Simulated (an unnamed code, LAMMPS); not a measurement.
# Which site? Cd in place of Zn in Zn39S26Se13 with crystalline order left by the classical run (78 atoms)

At which site of Zn39S26Se13 with crystalline order left by the classical run (78 atoms) does Cd in place of Zn cost least, and what about the site decides it?

Calculated with the unnamed code; Kohn-Sham DFT, PBE, PAW (set soft_2, large core), plane waves.

### Step 1. Starting point

The cell holds 78 atoms: 39 Zn, 26 S and 13 Se. Cell: a = 11.800 Å, b = 11.800 Å, c = 11.800 Å, α = 90.0°, β = 90.0°, γ = 90.0°. 78 atoms (39 Zn, 26 S, 13 Se) placed at random at 4.46 g/cm³, melted at 2500 K for 10 ps at fixed volume with the Stillinger-Weber II-VI potential (Zhou et al., Phys. Rev. B 88, 085309 (2013)). Quenched from 2500 K to 300 K at 10 K/ps and fixed volume, held 5 ps, then minimised at fixed cell.

What the set-up can't give: The quench rate of 10 K/ps is many orders above laboratory rates, so the cell is likely richer in defects and strain than a real sample. The network of bonds at the start is that of the classical potential that made the cell, and needn't be the one that DFT or experiment would give. The Brillouin zone is sampled at Γ only, in a cell whose shortest periodic width is 12 Å.

### Step 2. Single point at the start

A single point comes first, to see the forces before anything moves.

The input, input.yaml:

```yaml
crystal:
  lattice:
    - [11.8, 0.0, 0.0]
    - [0.0, 11.8, 0.0]
    - [0.0, 0.0, 11.8]
  atoms:
    - { symbol: Zn, position: [0.15999, 0.40759, 0.35249] }
    - { symbol: Zn, position: [0.34994, 0.40203, 0.93453] }
    - { symbol: Zn, position: [0.56248, 0.65616, 0.03712] }
    - { symbol: Zn, position: [0.86577, 0.15397, 0.94487] }
    - { symbol: Zn, position: [0.25076, 0.65126, 0.14125] }
    - { symbol: Zn, position: [0.75094, 0.1541, 0.63671] }
    - { symbol: Zn, position: [0.95966, 0.15132, 0.23914] }
    - { symbol: Zn, position: [0.95884, 0.89636, 0.73894] }
    - { symbol: Zn, position: [0.6577, 0.65903, 0.34263] }
    - { symbol: Zn, position: [0.44614, 0.64852, 0.73116] }
    - { symbol: Zn, position: [0.24632, 0.16204, 0.14334] }
    - { symbol: Zn, position: [0.55866, 0.90673, 0.53781] }
    - { symbol: Zn, position: [0.6579, 0.15761, 0.34079] }
    - { symbol: Zn, position: [0.05857, 0.64612, 0.54698] }
    - { symbol: Zn, position: [0.06161, 0.40501, 0.04917] }
    - { symbol: Zn, position: [0.66294, 0.4024, 0.83172] }
    - { symbol: Zn, position: [0.1482, 0.90171, 0.33568] }
    - { symbol: Zn, position: [0.85719, 0.90261, 0.44376] }
    - { symbol: Zn, position: [0.44993, 0.16154, 0.73747] }
    - { symbol: Zn, position: [0.26562, 0.90476, 0.64064] }
    - { symbol: Zn, position: [0.46112, 0.90625, 0.24469] }
    - { symbol: Zn, position: [0.06586, 0.15735, 0.53173] }
    - { symbol: Zn, position: [0.54272, 0.40135, 0.5413] }
    - { symbol: Zn, position: [0.65798, 0.89961, 0.84682] }
    - { symbol: Zn, position: [0.85968, 0.4037, 0.43707] }
    - { symbol: Zn, position: [0.75644, 0.90375, 0.14473] }
    - { symbol: Zn, position: [0.35339, 0.89976, 0.93662] }
    - { symbol: Zn, position: [0.95528, 0.65309, 0.24467] }
    - { symbol: Zn, position: [0.36131, 0.6495, 0.43978] }
    - { symbol: Zn, position: [0.97034, 0.40408, 0.74488] }
    - { symbol: Zn, position: [0.86062, 0.65068, 0.94352] }
    - { symbol: Zn, position: [0.7642, 0.64952, 0.64688] }
    - { symbol: Zn, position: [0.44982, 0.40197, 0.24011] }
    - { symbol: Zn, position: [0.04951, 0.89899, 0.03863] }
    - { symbol: Zn, position: [0.55068, 0.15681, 0.0489] }
    - { symbol: Zn, position: [0.76516, 0.40387, 0.14338] }
    - { symbol: Zn, position: [0.16078, 0.16455, 0.83645] }
    - { symbol: Zn, position: [0.15656, 0.64781, 0.83619] }
    - { symbol: Zn, position: [0.35565, 0.15987, 0.44686] }
    - { symbol: S, position: [0.60912, 0.03082, 0.19398] }
    - { symbol: S, position: [0.01334, 0.28282, 0.89746] }
    - { symbol: S, position: [0.80798, 0.78041, 0.2937] }
    - { symbol: S, position: [0.00354, 0.02831, 0.38916] }
    - { symbol: S, position: [0.50454, 0.27868, 0.38855] }
    - { symbol: S, position: [0.60178, 0.27848, 0.68618] }
    - { symbol: S, position: [0.81777, 0.52516, 0.79406] }
    - { symbol: S, position: [0.81102, 0.27682, 0.29039] }
    - { symbol: S, position: [0.21814, 0.2945, 0.51311] }
    - { symbol: S, position: [0.91237, 0.52976, 0.09382] }
    - { symbol: S, position: [0.9094, 0.77353, 0.59025] }
    - { symbol: S, position: [0.00855, 0.52989, 0.3936] }
    - { symbol: S, position: [0.41187, 0.03241, 0.58996] }
    - { symbol: S, position: [0.30423, 0.52946, 0.29077] }
    - { symbol: S, position: [0.37994, 0.51447, 0.59161] }
    - { symbol: S, position: [0.50841, 0.77991, 0.3921] }
    - { symbol: S, position: [0.90505, 0.02591, 0.09392] }
    - { symbol: S, position: [0.00778, 0.7728, 0.88823] }
    - { symbol: S, position: [0.29851, 0.29651, 0.76627] }
    - { symbol: S, position: [0.13202, 0.51374, 0.68473] }
    - { symbol: S, position: [0.39797, 0.28135, 0.08958] }
    - { symbol: S, position: [0.71425, 0.7781, 0.99484] }
    - { symbol: S, position: [0.30307, 0.77564, 0.78866] }
    - { symbol: S, position: [0.10058, 0.77602, 0.18732] }
    - { symbol: S, position: [0.70751, 0.02943, 0.48695] }
    - { symbol: S, position: [0.20514, 0.52895, 0.98953] }
    - { symbol: Se, position: [0.50471, 0.03234, 0.89141] }
    - { symbol: Se, position: [0.60609, 0.77473, 0.69056] }
    - { symbol: Se, position: [0.70293, 0.52593, 0.49421] }
    - { symbol: Se, position: [0.10937, 0.02979, 0.68725] }
    - { symbol: Se, position: [0.40665, 0.77799, 0.09226] }
    - { symbol: Se, position: [0.91032, 0.27802, 0.59169] }
    - { symbol: Se, position: [0.20272, 0.03013, 0.99003] }
    - { symbol: Se, position: [0.60729, 0.52743, 0.19079] }
    - { symbol: Se, position: [0.30317, 0.0311, 0.29276] }
    - { symbol: Se, position: [0.20742, 0.77769, 0.48916] }
    - { symbol: Se, position: [0.80834, 0.02896, 0.79078] }
    - { symbol: Se, position: [0.70787, 0.27832, 0.99061] }
    - { symbol: Se, position: [0.50728, 0.52711, 0.88543] }
kpoints:
  mp_grid: { grid: [1, 1, 1] }
hamiltonian:
  xc: pbe
  pseudopotentials: { kind: paw, core: large }
scf:
  occupations: { method: gaussian, width: 0.025 }
output:
  forces: true
```

Command:

```bash
> dft run input.yaml --threads 4 --pin off --max-ram 8192MiB --backend cpu --events-out ev --progress --plain --runs-dir out
```

Numbers of over 12 decimals in the logs are rounded to 6 here.

The program printed:

```text
Engine: dft, aarch64-unknown-linux-gnu
Pseudopotentials: kind: paw
Pseudopotential: Zn, paw, valence charge 12, recommended cutoff 420 eV (normal), Zn.paw
Pseudopotential: S, paw, valence charge 6, recommended cutoff 420 eV (normal), S.paw
Pseudopotential: Se, paw, valence charge 6, recommended cutoff 420 eV (normal), Se.paw#standard-large-core
[... 5 lines on functional and potentials left out ...]
Crystal: 78 atoms, lattice volume = 1643.032 Å³
Basis set: ecut = 420 eV, 31967 PW (Γ), exchange–correlation on 160×160×160 points (8 copies of the dense FFT grid, shifted against one another)
Bands: 429, of which v1, the nominal top of the filled ones, is band 351 counted from 1 (350 counted from 0)
Symmetry: 1 space group operations
Space group: P1 (ITA 1), of the structure as read, at distance tolerance 1.2e-4 Å
k-points: 1
[... 7 lines on functional and potentials left out ...]
Initial density: superposition of atomic densities (chi_scale 0.1, normalization cell, long waves kept (reshape's long-wave potential 0.24 eV rms))
Initial wavefunctions: pseudopotential atomic-orbital guess
Functional: x = pbe(κ = 0.804, μ = 0.219515), c = pbe(β = 0.066725)
SCF iter   1: F=—  HF=-186468.757421 eV  |F-HF|=—  |Δ(HF+E_count)|=         —  Δρ=3.76e-2  dr2=1.54e1  ethr=3.10e-3  ⟨swp⟩=8.0  Hψ=2046  notcnv=0  defer=47
preconditioner: auto → Resta (q_TF=auto, 2.368 Å⁻¹)  ε∞=6.2  [insulator: Δε(μ)=0.220 eV  Ē_g=10.691 eV  σ=0.025 eV  W_gap=1.00  n_scr=364 (ndim 8)  ℏωp=24.3 eV  f_vac=0.002  D(μ)=0.00/eV (n_scr^D=0)  ε∞_Penn≈6.2]
SCF iter   2: F=—  HF=-186465.743810 eV  |F-HF|=—  |Δ(HF+E_count)|=    3.01e0  Δρ=1.62e-2  dr2=6.86e0  ethr=2.19e-3  ⟨swp⟩=2.0  Hψ=811  notcnv=0  defer=73
SCF iter   3: F=—  HF=-186465.176789 eV  |F-HF|=—  |Δ(HF+E_count)|=   5.67e-1  Δρ=1.12e-2  dr2=2.73e0  ethr=9.77e-4  ⟨swp⟩=3.0  Hψ=691  notcnv=0  defer=73
SCF iter   4: F=—  HF=-186464.908814 eV  |F-HF|=—  |Δ(HF+E_count)|=   2.68e-1  Δρ=2.60e-3  dr2=1.32e-1  ethr=3.88e-4  ⟨swp⟩=4.0  Hψ=812  notcnv=0  defer=73
SCF iter   5: F=—  HF=-186464.923589 eV  |F-HF|=—  |Δ(HF+E_count)|=   1.48e-2  Δρ=2.11e-3  dr2=7.95e-2  ethr=1.88e-5  ⟨swp⟩=2.0  Hψ=704  notcnv=0  defer=50
automatic band count: iteration 5 solves 406 bands in place of 429: the levels show a gap, and the empty bands left out lie too high to hold charge; the band table lists the bands solved (type scf.n_extra_bands for more)
SCF iter   6: F=—  HF=-186464.938580 eV  |F-HF|=—  |Δ(HF+E_count)|=   1.50e-2  Δρ=2.47e-3  dr2=4.96e-1  ethr=1.13e-5  ⟨swp⟩=2.0  Hψ=786  notcnv=0  defer=50  recentre
SCF iter   7: F=—  HF=-186464.930203 eV  |F-HF|=—  |Δ(HF+E_count)|=   8.38e-3  Δρ=9.53e-4  dr2=4.68e-2  ethr=1.13e-5  ⟨swp⟩=5.0  Hψ=1152  notcnv=0  defer=73
automatic band count: iteration 7 solves 429 bands in place of 406: the levels no longer show a gap clear of their residuals, so the SCF keeps every band
SCF iter   8: F=—  HF=-186464.931131 eV  |F-HF|=—  |Δ(HF+E_count)|=   9.28e-4  Δρ=2.97e-4  dr2=4.66e-3  ethr=6.66e-6  ⟨swp⟩=3.0  Hψ=779  notcnv=0  defer=73
SCF iter   9: F=—  HF=-186464.932877 eV  |F-HF|=—  |Δ(HF+E_count)|=   1.75e-3  Δρ=1.01e-4  dr2=2.48e-4  ethr=6.64e-7  ⟨swp⟩=2.0  Hψ=664  notcnv=0  defer=73
SCF iter  10: F=—  HF=-186464.933029 eV  |F-HF|=—  |Δ(HF+E_count)|=   1.52e-4  Δρ=1.27e-4  dr2=1.58e-3  ethr=3.53e-8  ⟨swp⟩=2.0  Hψ=708  notcnv=0  defer=73
SCF iter  11: F=—  HF=-186464.933020 eV  |F-HF|=—  |Δ(HF+E_count)|=   9.18e-6  Δρ=4.81e-5  dr2=1.70e-4  ethr=3.53e-8  ⟨swp⟩=2.0  Hψ=661  notcnv=0  defer=73
SCF iter  12: F=—  HF=-186464.933006 eV  |F-HF|=—  |Δ(HF+E_count)|=   1.37e-5  Δρ=1.70e-5  dr2=1.44e-5  ethr=2.42e-8  ⟨swp⟩=2.0  Hψ=500  notcnv=0  defer=73
SCF iter  13: F=—  HF=-186464.932895 eV  |F-HF|=—  |Δ(HF+E_count)|=   1.11e-4  Δρ=6.42e-6  dr2=4.02e-6  ethr=2.05e-9  ⟨swp⟩=2.0  Hψ=645  notcnv=0  defer=73
SCF iter  14: F=—  HF=-186464.932895 eV  |F-HF|=—  |Δ(HF+E_count)|=   5.84e-8  Δρ=3.49e-6  dr2=5.95e-7  ethr=5.73e-10  ⟨swp⟩=2.0  Hψ=542  notcnv=0  defer=73
SCF iter  15: F=—  HF=-186464.932895 eV  |F-HF|=—  |Δ(HF+E_count)|=   2.78e-8  Δρ=1.89e-6  dr2=2.20e-7  ethr=8.48e-11  ⟨swp⟩=2.0  Hψ=668  notcnv=0  defer=73
SCF iter  16: F=-186464.932895 eV  HF=-186464.932895 eV  |F-HF|=9.55e-9  |Δ(HF+E_count)|=   7.22e-9  Δρ=8.06e-7  dr2=1.92e-8  ethr=1.42e-11  ⟨swp⟩=4.0  Hψ=1442  notcnv=0
SCF 1 converged in 16 iterations: F = -186464.932895 eV  dr2 = 1.92e-8
  greatest PAW one-centre occupation: 0.985 electrons in one spin orbital (limit 2), on the Zn atom at site 10 (counted from 0), in its partial waves of l = 2
SCF converged after 16 iterations
Free energy (F): -186464.932895 eV
Harris-Foulkes:  -186464.932895 eV  (|F-HF|=9.55e-9)
Internal energy: -186464.909048 eV  (E = F + TS)
E sigma→0 (E₀):  -186464.920971 eV
Entropy (-TS):   -0.023846 eV (-0.306 meV/atom)
Fermi energy:    5.900747 eV
--- Per-component energies (eV) ---
  E_band       = -17.772615
  E_kinetic    = 9201.765080
  E_local      = -81299.077266  (includes V_loc(G=0)·N_el)
  E_nonlocal   = 25390.209440
  E_hartree    = 33892.814935
  E_xc         = -10349.237512
  E_vxc        = -5357.736708  (∫ρ·V_xc dr)
  E_paw        = -115563.899484  (= ΣΔE_a)
  E_vpaw       = -15738.541430  (= ΣTr[D̂ρ^β])
  E_aug_tail   = -0.013847  (compensation charges beyond the density's cutoff)
  E_ewald      = -47737.470394
  E_smearing   = -0.023846  (= −TS)
  E_closure    = -0.000000  (closes the sum)
  Σ components = -186464.932895   (vs F -186464.932895, Δ=0.00e0)
--- Forces (eV/Å), atoms counted from 1 ---
  atom   1  Zn     0.39410271    -0.06944558     0.97509125
  atom   2  Zn    -0.19349158    -0.36867586    -0.53252807
  atom   3  Zn     0.09065925     0.02301591    -0.14701880
  atom   4  Zn     0.10944475    -0.03780656    -0.00458057
  atom   5  Zn    -0.08225013    -0.13139494     0.04567546
  atom   6  Zn    -0.20714839     0.06070314    -0.08343741
  atom   7  Zn    -0.50151238    -0.36995266     0.25709786
  atom   8  Zn     0.07498956    -0.17265468    -0.04296686
  atom   9  Zn    -0.01855829     0.15874265     0.05747309
  atom  10  Zn    -0.35941487    -0.39306336    -0.56397980
  atom  11  Zn     0.48931562    -0.15765990    -0.13978317
  atom  12  Zn    -0.06865711     0.13786525    -0.03172851
  atom  13  Zn    -0.17117800    -0.11079595     0.07564032
  atom  14  Zn     0.22213254    -0.39208372     0.65358393
[...]
atom  77  Se     0.00590760     0.01208941     0.09074733
  atom  78  Se     0.10640098     0.01485511     0.10546315
  max |Σ_I F_I| component: 2.70e-5 eV/Å
```

Run time: 30 s. Hardware: 4 threads of Arm Neoverse V1, shared host; peak memory 2.2 GiB; 1.9 min of CPU time.

The program notes that potentials were chosen by core size.

The r.m.s. force at the start is 0.30 eV/Å.

### Step 3. Relaxation

With the cell held, the atoms are moved downhill towards a nearby minimum.

The input, input.yaml:

```yaml
crystal:
  lattice:
    - [11.8, 0.0, 0.0]
    - [0.0, 11.8, 0.0]
    - [0.0, 0.0, 11.8]
  atoms:
    [... the 78 atom lines of step 2 ...]
kpoints:
  mp_grid: { grid: [1, 1, 1] }
hamiltonian:
  xc: pbe
  pseudopotentials: { kind: paw, core: large }
scf:
  occupations: { method: gaussian, width: 0.025 }
output:
  forces: true
relax:
  f_tol: 0.05
  max_steps: 120
```

The program printed:

```text
[...]
Crystal: 78 atoms, lattice volume = 1643.032 Å³
Basis set: ecut = 420 eV, 31967 PW (Γ), exchange–correlation on 160×160×160 points (8 copies of the dense FFT grid, shifted against one another)
Bands: 429, of which v1, the nominal top of the filled ones, is band 351 counted from 1 (350 counted from 0)
Symmetry: 1 space group operations
[...]
k-points: 1
[...]
SCF iter   1: F=—  HF=-186468.757420 eV  |F-HF|=—  |Δ(HF+E_count)|=         —  Δρ=3.76e-2  dr2=1.54e1  ethr=3.10e-3  ⟨swp⟩=8.0  Hψ=2046  notcnv=0  defer=47
[...]
SCF iter  12: F=-186464.932881 eV  HF=-186464.932894 eV  |F-HF|=1.37e-5  |Δ(HF+E_count)|=   4.97e-6  Δρ=1.61e-5  dr2=1.56e-5  ethr=8.90e-9  ⟨swp⟩=3.0  Hψ=1301  notcnv=0
SCF 1 converged in 12 iterations: F = -186464.932881 eV  dr2 = 1.56e-5
[...]
relax step   1: F+E_penalty+E_count = -186464.93288062 eV  Δ(F+E_penalty+E_count) = +0.000e0 eV  max|allowed force component| = 1.344e0 eV/Å  Δτ_max = 0.0000 Å  (12 SCF iters, dr2 threshold 6.25e-5 eV, accepted)
[...]
relax step   2: F+E_penalty+E_count = -186466.13604019 eV  Δ(F+E_penalty+E_count) = -1.203e0 eV  max|allowed force component| = 9.909e-1 eV/Å  Δτ_max = 0.1979 Å  (8 SCF iters, dr2 threshold 1.00e-4 eV, accepted)
[...]
relax step   3: F+E_penalty+E_count = -186467.11076350 eV  Δ(F+E_penalty+E_count) = -9.747e-1 eV  max|allowed force component| = 6.562e-1 eV/Å  Δτ_max = 0.1951 Å  (7 SCF iters, dr2 threshold 6.14e-5 eV, accepted)
relax step   4: F+E_penalty+E_count = -186467.50879718 eV  Δ(F+E_penalty+E_count) = -3.980e-1 eV  max|allowed force component| = 3.382e-1 eV/Å  Δτ_max = 0.1950 Å  (6 SCF iters, dr2 threshold 1.00e-4 eV, accepted)
relax step   5: F+E_penalty+E_count = -186467.68211544 eV  Δ(F+E_penalty+E_count) = -1.733e-1 eV  max|allowed force component| = 1.848e-1 eV/Å  Δτ_max = 0.2000 Å  (8 SCF iters, dr2 threshold 3.04e-5 eV, accepted)
relax step   6: F+E_penalty+E_count = -186467.72653726 eV  Δ(F+E_penalty+E_count) = -4.442e-2 eV  max|allowed force component| = 8.667e-2 eV/Å  Δτ_max = 0.0716 Å  (7 SCF iters, dr2 threshold 9.07e-6 eV, accepted)
relax step   7: F+E_penalty+E_count = -186467.64045136 eV  Δ(F+E_penalty+E_count) = +8.609e-2 eV  max|allowed force component| = 3.824e-1 eV/Å  Δτ_max = 0.1401 Å  (10 SCF iters, rejected (line search))
[...]
relax step   8: F+E_penalty+E_count = -186467.73709518 eV  Δ(F+E_penalty+E_count) = -1.056e-2 eV  max|allowed force component| = 1.862e-2 eV/Å  Δτ_max = 0.0700 Å  (10 SCF iters, accepted)
SCF converged after 10 iterations
Free energy (F): -186467.737095 eV
[...]
Internal energy: -186467.737095 eV  (E = F + TS)
E sigma→0 (E₀):  -186467.737095 eV
Fermi energy:    6.528200 eV
[...]
--- Forces (eV/Å), atoms counted from 1 ---
  atom   1  Zn     0.00978066     0.00669134    -0.00599969
  atom   2  Zn     0.00084189    -0.00557275     0.00839707
  atom   3  Zn    -0.00240248    -0.00186596    -0.00401408
  atom   4  Zn     0.00144983     0.01006577    -0.00502396
  atom   5  Zn    -0.00486342    -0.00073768    -0.00266338
  atom   6  Zn    -0.00211881     0.00253201    -0.00093043
  atom   7  Zn    -0.00463443     0.01185558    -0.00657668
  atom   8  Zn     0.00040733     0.00100384    -0.00309375
  atom   9  Zn     0.00382688     0.00323299     0.00321284
  atom  10  Zn     0.00627603     0.01166134     0.01855123
  atom  11  Zn     0.00701195    -0.00806074     0.00034787
  atom  12  Zn    -0.00059802    -0.00234532     0.00247915
  atom  13  Zn    -0.00639550     0.00278083    -0.00270602
  atom  14  Zn    -0.00081051     0.00302192     0.00743416
[...]
atom  77  Se     0.00417132    -0.00146350    -0.00692485
  atom  78  Se     0.00596881     0.00752438    -0.00019558
  max |Σ_I F_I| component: 2.18e-5 eV/Å
--- Relaxed structure (8 steps of the walk, 7 accepted, 0 SCFs on fresh bases) ---
  F+E_penalty+E_count = -186467.73709518 eV   max|allowed force component| = 1.862e-2 eV/Å
  atoms:
    - { symbol: Zn, position: [0.174741, 0.433831, 0.389633] }
    - { symbol: Zn, position: [0.348827, 0.393713, 0.928379] }
    - { symbol: Zn, position: [0.560830, 0.651835, 0.036104] }
    - { symbol: Zn, position: [0.863378, 0.155481, 0.943865] }
[...]
- { symbol: Se, position: [0.503411, 0.526187, 0.884670] }
```

Run time: 2.4 min. Hardware: 4 threads; peak memory 2.2 GiB; 9.4 min of CPU time.

The relaxation converged after 8 steps, 2.80 eV below its start, with a largest force component of 0.019 eV/Å.

(Continued in part 2 of 3.)

[Logs are printed without paths, hosts, clocks, repeated set-up lines and the standing remarks that a program may print on its own settings, such as how far it seeks lower states.]

[Hosts, paths, dates, database ids (printed as entryN), source tags and the programs' standing remarks are cut or masked in the printed files.]
